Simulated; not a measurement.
## ZrS2: B_T against temperature, fitted and tested on a withheld row

System: ZrS2, 1 Zr and 2 S in the cell, space group P-3m1. Cell as run: a = 3.595, b = 3.595, c = 5.653 Å, angles 90.0, 90.0, 120.0°, 3 atoms. From the study “ZrS2 (P-3m1): thermal expansion from first principles”.

Method: DFT LDA, scalar-relativistic, plane waves, PAW; PAW set soft_1. Settings shared by all rows: cutoff 487.2 eV, 12×12×6 k-mesh, fixed occupations, search for lower states off, 3×3×2 q-mesh, PAW set soft 1. The program's warnings: phonon interpolation lacks quadrupole term and thermal expansion settings.

Quasi-harmonic; a, b, c are the run's own cell vectors.

Results; the value marked ? is withheld:

```tsv
temperature (K)	B_T (GPa)
0	33.45
50	33.29
100	32.93
150	32.52
200	32.10
250	31.67
298.15	31.26
300	31.24
350	30.82
400	30.39
450	29.97
500	29.56
550	29.14
600	?
650	28.33
700	27.93
750	27.53
800	27.14
```

**Question.** Fit the rows given and predict the B_T at temperature = 600 K.

**Law.** Once most modes are excited, both the growth of the volume and the vibrations' own part of the curvature go almost in proportion to T, so B_T is close to a straight line. Only rows from 300 K up are used. In symbols, B_T = c0 + c1 τ, τ = T/100 K, with B_T in GPa.

**Fit.** Least squares on 10 rows: the means are 5.45 for τ and 29.205 for the value; the sums about the means are Sxx = 27.225 and Sxy = -22.3375. So c1 = Sxy/Sxx = -0.82048 and c0 = 29.205 − c1 × 5.45 = 33.6766.

```tsv
temperature (K)	τ	computed	fit	computed − fit
300	3	31.24	31.215	0.025
350	3.5	30.82	30.805	0.015
400	4	30.39	30.395	-0.005
450	4.5	29.97	29.984	-0.014
500	5	29.56	29.574	-0.014
550	5.5	29.14	29.164	-0.024
650	6.5	28.33	28.343	-0.013
700	7	27.93	27.933	-0.003
750	7.5	27.53	27.523	0.007
800	8	27.14	27.113	0.027
```

The modulus falls by 0.82 GPa for each 100 K, 2.6 % of its value at 300 K.

**Prediction.** At temperature = 600 K, τ = 6, so the law predicts 28.754 GPa. The computed value is 28.73 GPa, 0.024 below the prediction (0.1 % of it). The row lies between fitted rows, so this is an interpolation. The miss is 1.4 times the rms residual of the fit, 0.017.

The run (DFPT phonons and thermal expansion, LDA, ZrS2, 3 atoms, k-mesh 12×12×6, cutoff 487.2 eV, q-mesh 3×3×2) took 2.3 min on 1 × NVIDIA GB200 (shared by up to 2 runs) with 18 threads of Arm Neoverse V2, shared host.

[Logs are printed without paths, hosts, clocks, repeated set-up lines and the standing remarks that a program may print on its own settings, such as how far it seeks lower states.]

[Hosts, paths, dates, database ids (printed as entryN), source tags and the programs' standing remarks are cut or masked in the printed files.]

[A step with changed settings may run another functional than the one named; its input shows which.]

[Pressures of single members of a volume series are the stress at the run's cutoff; with an incomplete basis they can lie off −dE/dV of the same runs, and they are not shown converged.]
